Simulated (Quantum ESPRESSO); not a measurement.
# Angle-resolved view of the (100) face of hcp Be (16-atom slab), part 2 of 6

Aim: the bands that angle-resolved photoemission would see on the (100) face of hcp Be (16-atom slab), and the vacuum level.

Quantum ESPRESSO 7.5; DFT, PBEsol, plane waves, ultrasoft GBRV pseudopotentials, scalar-relativistic.

So far. Step 2 (The crystal that the slab is cut from): The run ends at a pressure of -4.15 GPa.

## (3) Relaxation

System of this step: Be. The cell holds 16 atoms: 16 Be. Its edges and angles: a = 2.285 Å, b = 3.584 Å, c = 28.514 Å, α = 90.0°, β = 90.0°, γ = 90.0°. It derives from Be. How the cell was made: stoichiometric; both faces alike. Regions: L1, 1 atom (1 Be); L2, 1 atom (1 Be); L3, 1 atom (1 Be); mid, 4 atoms (4 Be); rest, 9 atoms (9 Be). Vacuum lies along c.

Levels and vacuum steps follow bond lengths, so the atoms are relaxed first. 6 atoms are held to stand for the bulk.

relax.in

```
&control
  calculation = 'relax'
  prefix = 'pes'
  outdir = './tmp'
  pseudo_dir = './pp'
  tprnfor = .true.
  nstep = 45
  forc_conv_thr = 0.00117
/
&system
  ibrav = 0
  nat = 16
  ntyp = 1
  ecutwfc = 40.0
  ecutrho = 200.0
  occupations = 'smearing'
  nbnd = 45
  smearing = 'fd'
  degauss = 0.00367
/
&electrons
  conv_thr = 9.6e-08
  mixing_beta = 0.3
  electron_maxstep = 120
  mixing_mode = 'local-TF'
/
&ions
/
ATOMIC_SPECIES
Be 9.0122 be_pbesol_v1.4.uspp.F.UPF
CELL_PARAMETERS angstrom
 2.285300000 0.000000000 0.000000000
 0.000000000 3.584200000 0.000000000
 0.000000000 0.000000000 28.513604272
ATOMIC_POSITIONS crystal
Be 0.500000000 0.250000000 0.754503151
Be 1.000000000 0.750000000 0.731366501
Be 1.000000000 0.250000000 0.685093201
Be 0.500000000 0.750000000 0.661956551
Be 0.500000000 0.250000000 0.615683250
Be 1.000000000 0.750000000 0.592546600 0 0 0
Be 1.000000000 0.250000000 0.546273300 0 0 0
Be 0.500000000 0.750000000 0.523136650 0 0 0
Be 0.500000000 0.250000000 0.476863350 0 0 0
Be 1.000000000 0.750000000 0.453726700 0 0 0
Be 1.000000000 0.250000000 0.407453400 0 0 0
Be 0.500000000 0.750000000 0.384316750
Be 0.500000000 0.250000000 0.338043449
Be 1.000000000 0.750000000 0.314906799
Be 1.000000000 0.250000000 0.268633499
Be 0.500000000 0.750000000 0.245496849
K_POINTS automatic
14 8 1 0 0 0
```

On the command line:

```sh
OMP_NUM_THREADS=1 mpirun -n 4 pw.x -nk 4 -in relax.in > relax.out
```

The log of the run:

```text
[banner, memory and clock lines left out]
Program PWSCF v.7.5 starts

          URL

     Message from routine setup:
     using ibrav=0 with symmetry is DISCOURAGED, use correct ibrav instead

     G-vector sticks info

     bravais-lattice index     =            0
     lattice parameter (alat)  =       4.3186  a.u.
     unit-cell volume          =    1576.1015 (a.u.)^3
     number of atoms/cell      =           16
     number of atomic types    =            1
     number of electrons       =        64.00
     number of Kohn-Sham states=           45
     kinetic-energy cutoff     =      40.0000  Ry
     charge density cutoff     =     200.0000  Ry
     scf convergence threshold =      9.6E-08
     mixing beta               =       0.3000
     number of iterations used =            8  local-TF  mixing
     energy convergence thresh.=      1.0E-04
     force convergence thresh. =      1.2E-03
     Exchange-correlation= SLA  PW   PSX  PSC
                           (   1   4  10   8   0   0   0)
     nstep                     =           45

     celldm(1)=   4.318591  celldm(2)=   0.000000  celldm(3)=   0.000000
     celldm(4)=   0.000000  celldm(5)=   0.000000  celldm(6)=   0.000000

     crystal axes: (cart. coord. in units of alat)
               a(1) = (   1.000000   0.000000   0.000000 )
               a(2) = (   0.000000   1.568372   0.000000 )
               a(3) = (   0.000000   0.000000  12.476963 )

     reciprocal axes: (cart. coord. in units 2 pi/alat)
               b(1) = (  1.000000  0.000000  0.000000 )
               b(2) = (  0.000000  0.637604  0.000000 )
               b(3) = (  0.000000  0.000000  0.080148 )

     PseudoPot. # 1 for Be read from file:
     ./pp/be_pbesol_v1.4.uspp.F.UPF
     Pseudo is Ultrasoft, Zval =  4.0
     Generated by new atomic code, or converted to UPF format
     Using radial grid of  769 points,  6 beta functions with:
                l(1) =   0
                l(2) =   0
                l(3) =   0
                l(4) =   1
                l(5) =   1
                l(6) =   2
     Q(r) pseudized with 10 coefficients,  rinner =    1.000   1.000   1.000
                                                       1.000   1.000

     atomic species   valence    mass     pseudopotential
     Be                4.00     9.01220     Be( 1.00)

      8 Sym. Ops., with inversion, found ( 4 have fractional translation)

   Cartesian axes

     site n.     atom                  positions (alat units)
         1        Be     tau(   1) = (   0.5000000   0.3920929   9.4139081  )
         2        Be     tau(   2) = (   1.0000000   1.1762788   9.1252330  )
         3        Be     tau(   3) = (   1.0000000   0.3920929   8.5478827  )
         4        Be     tau(   4) = (   0.5000000   1.1762788   8.2592076  )
         5        Be     tau(   5) = (   0.5000000   0.3920929   7.6818573  )
         6        Be     tau(   6) = (   1.0000000   1.1762788   7.3931822  )
         7        Be     tau(   7) = (   1.0000000   0.3920929   6.8158319  )
         8        Be     tau(   8) = (   0.5000000   1.1762788   6.5271568  )
         9        Be     tau(   9) = (   0.5000000   0.3920929   5.9498065  )
        10        Be     tau(  10) = (   1.0000000   1.1762788   5.6611314  )
        11        Be     tau(  11) = (   1.0000000   0.3920929   5.0837811  )
        12        Be     tau(  12) = (   0.5000000   1.1762788   4.7951060  )
        13        Be     tau(  13) = (   0.5000000   0.3920929   4.2177557  )
        14        Be     tau(  14) = (   1.0000000   1.1762788   3.9290806  )
        15        Be     tau(  15) = (   1.0000000   0.3920929   3.3517303  )
        16        Be     tau(  16) = (   0.5000000   1.1762788   3.0630552  )

     number of k points=    40  Fermi-Dirac smearing, width (Ry)=  0.0037
                       cart. coord. in units 2pi/alat
        k(    1) = (   0.0000000   0.0000000   0.0000000), wk =   0.0178571
        k(    2) = (   0.0000000   0.0797005   0.0000000), wk =   0.0357143
        k(    3) = (   0.0000000   0.1594010   0.0000000), wk =   0.0357143
        k(    4) = (   0.0000000   0.2391015   0.0000000), wk =   0.0357143
        k(    5) = (   0.0000000  -0.3188020   0.0000000), wk =   0.0178571
        k(    6) = (   0.0714286   0.0000000   0.0000000), wk =   0.0357143
        k(    7) = (   0.0714286   0.0797005   0.0000000), wk =   0.0714286
        k(    8) = (   0.0714286   0.1594010   0.0000000), wk =   0.0714286
        k(    9) = (   0.0714286   0.2391015   0.0000000), wk =   0.0714286
        k(   10) = (   0.0714286  -0.3188020   0.0000000), wk =   0.0357143
        k(   11) = (   0.1428571   0.0000000   0.0000000), wk =   0.0357143
        k(   12) = (   0.1428571   0.0797005   0.0000000), wk =   0.0714286
        k(   13) = (   0.1428571   0.1594010   0.0000000), wk =   0.0714286
        k(   14) = (   0.1428571   0.2391015   0.0000000), wk =   0.0714286
        k(   15) = (   0.1428571  -0.3188020   0.0000000), wk =   0.0357143
        k(   16) = (   0.2142857   0.0000000   0.0000000), wk =   0.0357143
[...]
k(   33) = (   0.4285714   0.1594010   0.0000000), wk =   0.0714286
        k(   34) = (   0.4285714   0.2391015   0.0000000), wk =   0.0714286
        k(   35) = (   0.4285714  -0.3188020   0.0000000), wk =   0.0357143
        k(   36) = (  -0.5000000   0.0000000   0.0000000), wk =   0.0178571
        k(   37) = (  -0.5000000   0.0797005   0.0000000), wk =   0.0357143
        k(   38) = (  -0.5000000   0.1594010   0.0000000), wk =   0.0357143
        k(   39) = (  -0.5000000   0.2391015   0.0000000), wk =   0.0357143
        k(   40) = (  -0.5000000  -0.3188020   0.0000000), wk =   0.0178571

     Dense  grid:    75291 G-vectors     FFT dimensions: (  20,  32, 243)

     Smooth grid:    53943 G-vectors     FFT dimensions: (  18,  30, 225)

     Initial potential from superposition of free atoms

     starting charge      63.9974, renormalised to      64.0000

     negative rho (up, down):  7.396E-05 0.000E+00
     Starting wfcs are   80 randomized atomic wfcs

     per-process dynamical memory:   125.3 Mb

     Self-consistent Calculation

     iteration #  1     ecut=    40.00 Ry     beta= 0.30
     Davidson diagonalization with overlap
     ethr =  1.00E-02,  avg # of iterations =  2.1

     negative rho (up, down):  7.733E-08 0.000E+00

     total energy              =    -449.51371561 Ry
     estimated scf accuracy    <       1.08238532 Ry

     iteration #  2     ecut=    40.00 Ry     beta= 0.30
     Davidson diagonalization with overlap
     ethr =  1.69E-03,  avg # of iterations =  1.0

[...]
ethr =  1.73E-10,  avg # of iterations =  2.0

     negative rho (up, down):  1.053E-04 0.000E+00

     total energy              =    -449.42328570 Ry
     estimated scf accuracy    <       0.00000006 Ry

     iteration #  7     ecut=    40.00 Ry     beta= 0.30
     Davidson diagonalization with overlap
     ethr =  9.69E-11,  avg # of iterations =  1.2

     negative rho (up, down):  1.044E-04 0.000E+00

     total energy              =    -449.42328570 Ry
     estimated scf accuracy    <       0.00000003 Ry

     iteration #  8     ecut=    40.00 Ry     beta= 0.30
     Davidson diagonalization with overlap
     ethr =  4.91E-11,  avg # of iterations =  1.0

     negative rho (up, down):  9.519E-05 0.000E+00

     total energy              =    -449.42328571 Ry
     estimated scf accuracy    <       0.00000002 Ry

     iteration #  9     ecut=    40.00 Ry     beta= 0.30
     Davidson diagonalization with overlap
     ethr =  3.86E-11,  avg # of iterations =  2.1

     negative rho (up, down):  7.389E-05 0.000E+00

     End of self-consistent calculation

[...]
k = 0.0000-0.3188 0.0000 (  6818 PWs)   bands (ev):

[...]
k = 0.0714-0.3188 0.0000 (  6804 PWs)   bands (ev):

[...]
k = 0.1429-0.3188 0.0000 (  6804 PWs)   bands (ev):

[...]
-96.4014 -96.4014 -96.3
[... cut ...]
 PWs)   bands (ev):

[...]
k = 0.1429-0.3188 0.0000 (  6804 PWs)   bands (ev):

[...]
k = 0.2143-0.3188 0.0000 (  6760 PWs)   bands (ev):

[...]
k = 0.2857-0.3188 0.0000 (  6690 PWs)   bands (ev):

[...]
k = 0.3571 0.0000 0.0000 (  6716 PWs)   bands (ev):

[...]
k = 0.3571 0.0797 0.0000 (  6710 PWs)   bands (ev):

[...]
k = 0.3571 0.1594 0.0000 (  6699 PWs)   bands (ev):

[...]
k = 0.3571 0.2391 0.0000 (  6696 PWs)   bands (ev):

[...]
k = 0.3571-0.3188 0.0000 (  6694 PWs)   bands (ev):

[...]
k = 0.4286 0.0000 0.0000 (  6724 PWs)   bands (ev):

[...]
k = 0.4286 0.0797 0.0000 (  6711 PWs)   bands (ev):

[...]
k = 0.4286 0.1594 0.0000 (  6704 PWs)   bands (ev):

[...]
6.2185   6.2870   6.8762   7.0417   7.7200

          k = 0.4286 0.2391 0.0000 (  6696 PWs)   bands (ev):

[...]
5.7135   6.1051   6.4711   6.6418   7.4746

          k = 0.4286-0.3188 0.0000 (  6694 PWs)   bands (ev):

[...]
6.0526   6.0526   6.4363   6.4363   7.2379

          k =-0.5000 0.0000 0.0000 (  6704 PWs)   bands (ev):

[...]
6.2780   6.6238   6.8247   8.1254   8.2617

          k =-0.5000 0.0797 0.0000 (  6706 PWs)   bands (ev):

[...]
6.0769   7.0706   7.1758   7.2126   7.5820

          k =-0.5000 0.1594 0.0000 (  6712 PWs)   bands (ev):

[...]
6.2496   6.3763   6.6160   6.6620   7.1231

          k =-0.5000 0.2391 0.0000 (  6724 PWs)   bands (ev):

[...]
-2.0933  -2.0840  -1.9190  -1.8830  -1.6280  -1.5325  -1.3695  -0.7165
    -0.5783  -0.4463  -0.2825  -0.2444  -0.0296  -0.0277   0.4249   0.4251
     4.3935   4.3985   4.4415   4.4980   5.0006   5.0289   5.1180   5.1813
     5.8460   5.9138   6.3951   6.6258   7.0029

          k =-0.5000-0.3188 0.0000 (  6724 PWs)   bands (ev):

   -96.4175 -96.4175 -96.4072 -96.4072 -96.3562 -96.3562 -96.3351 -96.3351
   -96.2650 -96.2650 -96.2628 -96.2628 -96.2356 -96.2356 -95.7810 -95.7810
    -1.2987  -1.2987  -1.2727  -1.2727  -1.1865  -1.1865  -1.1681  -1.1681
    -1.0578  -1.0578  -1.0356  -1.0356  -0.2619  -0.2619   0.0518   0.0518
     4.3537   4.3537   4.3758   4.3758   5.0097   5.0097   5.0529   5.0529
     5.7008   5.7008   5.7713   5.7713   7.4105

     the Fermi energy is     2.6062 ev

!    total energy              =    -449.42807162 Ry
     estimated scf accuracy    <          1.2E-09 Ry
     smearing contrib. (-TS)   =      -0.00172569 Ry
     internal energy E=F+TS    =    -449.42634592 Ry

     The total energy is F=E-TS. E is the sum of the following terms:
     one-electron contribution =   -3496.18249556 Ry
     hartree contribution      =    1683.84637521 Ry
     xc contribution           =     -79.21636834 Ry
     ewald contribution        =    1442.12614276 Ry

     convergence has been achieved in   9 iterations

     Forces acting on atoms (cartesian axes, Ry/au):

[...]
atom    9 type  1   force =     0.00000000    0.00000000   -0.00082534
     atom   10 type  1   force =     0.00000000    0.00000000    0.00413735
     atom   11 type  1   force =     0.00000000    0.00000000   -0.00309732
     atom   12 type  1   force =     0.00000000    0.00000000    0.00601104
     atom   13 type  1   force =     0.00000000    0.00000000    0.00260265
     atom   14 type  1   force =     0.00000000    0.00000000   -0.00542748
     atom   15 type  1   force =     0.00000000    0.00000000    0.00239767
     atom   16 type  1   force =     0.00000000    0.00000000    0.00188625

     Total force =     0.012781     Total SCF correction =     0.000070
     Energy error            =      2.2E-04 Ry
     Gradient error          =      6.0E-03 Ry/Bohr

     number of scf cycles    =  15
     number of bfgs steps    =  14

     energy             old  =    -449.4278488772 Ry
     energy             new  =    -449.4280716152 Ry

     CASE: energy            _new < energy            _old

     new trust radius        =       0.0204823882 bohr
     new conv_thr            =       0.0000000021 Ry

ATOMIC_POSITIONS (crystal)
[...]
Be               1.0000000000        0.2500000000        0.6807984599
Be               0.5000000000        0.7500000000        0.6621206758
Be               0.5000000000        0.2500000000        0.6141302881
Be               1.0000000000        0.7500000000        0.5925466000    0   0   0
Be               1.0000000000        0.2500000000        0.5462733000    0   0   0
Be               0.5000000000        0.7500000000        0.5231366500    0   0   0
Be               0.5000000000        0.2500000000        0.4768633500    0   0   0
Be               1.0000000000        0.7500000000        0.4537267000    0   0   0
Be               1.0000000000        0.2500000000        0.4074534000    0   0   0
Be               0.5000000000        0.7500000000        0.3858697119
Be               0.5000000000        0.2500000000        0.3378793242
Be               1.0000000000        0.7500000000        0.3192015401
Be               1.0000000000        0.2500000000        0.2696448754
Be               0.5000000000        0.7500000000        0.2528133780

     XML data file
     NEW-OLD atomic charge density approx. for the potential

     negative rho (up, down):  9.809E-05 0.000E+00

     per-process dynamical memory:   172.7 Mb

     Self-consistent Calculation

     iteration #  1     ecut=    40.00 Ry     beta= 0.30
     Davidson diagonalization with overlap
     ethr =  1.00E-06,  avg # of iterations =  4.0

     negative rho (up, down):  8.794E-05 0.000E+00

     total energy              =    -449.42838686 Ry
     estimated scf accuracy    <       0.00060253 Ry

     iteration #  2     ecut=    40.00 Ry     beta= 0.30
     Davidson diagonalization with overlap
     ethr =  9.41E-07,  avg # of iterations =  1.0

     negative rho (up, down):  6.220E-05 0.000E+00

     total energy              =    -449.42834848 Ry
     estimated scf accuracy    <       0.00033381 Ry

     iteration #  3     ecut=    40.00 Ry     beta= 0.30
     Davidson diagonalization with overlap
     ethr =  5.22E-07,  avg # of iterations =  1.1

     negative rho (up, down):  6.129E-05 0.000E+00

     total energy              =    -449.42836727 Ry
     es
```

Wall time 19 min (4 MPI ranks of Arm Neoverse V1, shared host).

Step by step:

```
step  energy less that of the first step (eV)  largest force (eV/Å)
   1                                   0.0000                0.4894
   2                                  -0.0136                0.4472
   3                                  -0.0268                0.4054
   4                                  -0.0436                0.3499
   5                                  -0.0634                0.2732
   6                                  -0.0816                0.1254
   7                                  -0.0865                0.1356
   8                                  -0.0879                0.1373
   9                                  -0.0896                0.1374
  10                                  -0.0921                0.1358
  11                                  -0.0955                0.1320
  12                                  -0.0996                0.1239
  13                                  -0.1031                0.1880
  14                                  -0.1057                0.1763
  15                                  -0.1087                0.1545
  16                                  -0.1127                0.1256
  17                                  -0.1165                0.1594
  18                                  -0.1170                0.1778
```

The atoms that moved most (Å):

```
atom     dx     dy      dz  length
Be16  0.000  0.000   0.225   0.225
 Be1  0.000  0.000  -0.225   0.225
 Be3  0.000  0.000  -0.126   0.126
Be14  0.000  0.000   0.126   0.126
Be12  0.000  0.000   0.064   0.064
 Be5  0.000  0.000  -0.064   0.064
Be15  0.000  0.000   0.052   0.052
 Be2  0.000  0.000  -0.052   0.052
```

This step gave:

* free energy: -6114.7887 eV
* Fermi energy: 2.615 eV

The relaxation ends 7.3 meV an atom lower, with a reported largest force of 0.18 eV/Å.

[end of part 2 of 6]

[Logs are printed without paths, hosts, clocks, repeated set-up lines and the standing remarks that a program may print on its own settings, such as how far it seeks lower states.]

[Hosts, paths, dates, database ids (printed as entryN), source tags and the programs' standing remarks are cut or masked in the printed files.]

[Maps of the electrostatic potential energy from the unnamed code leave out the sawtooth potential of an applied field or a dipole correction, so their vacuum need not be flat; work functions include it.]
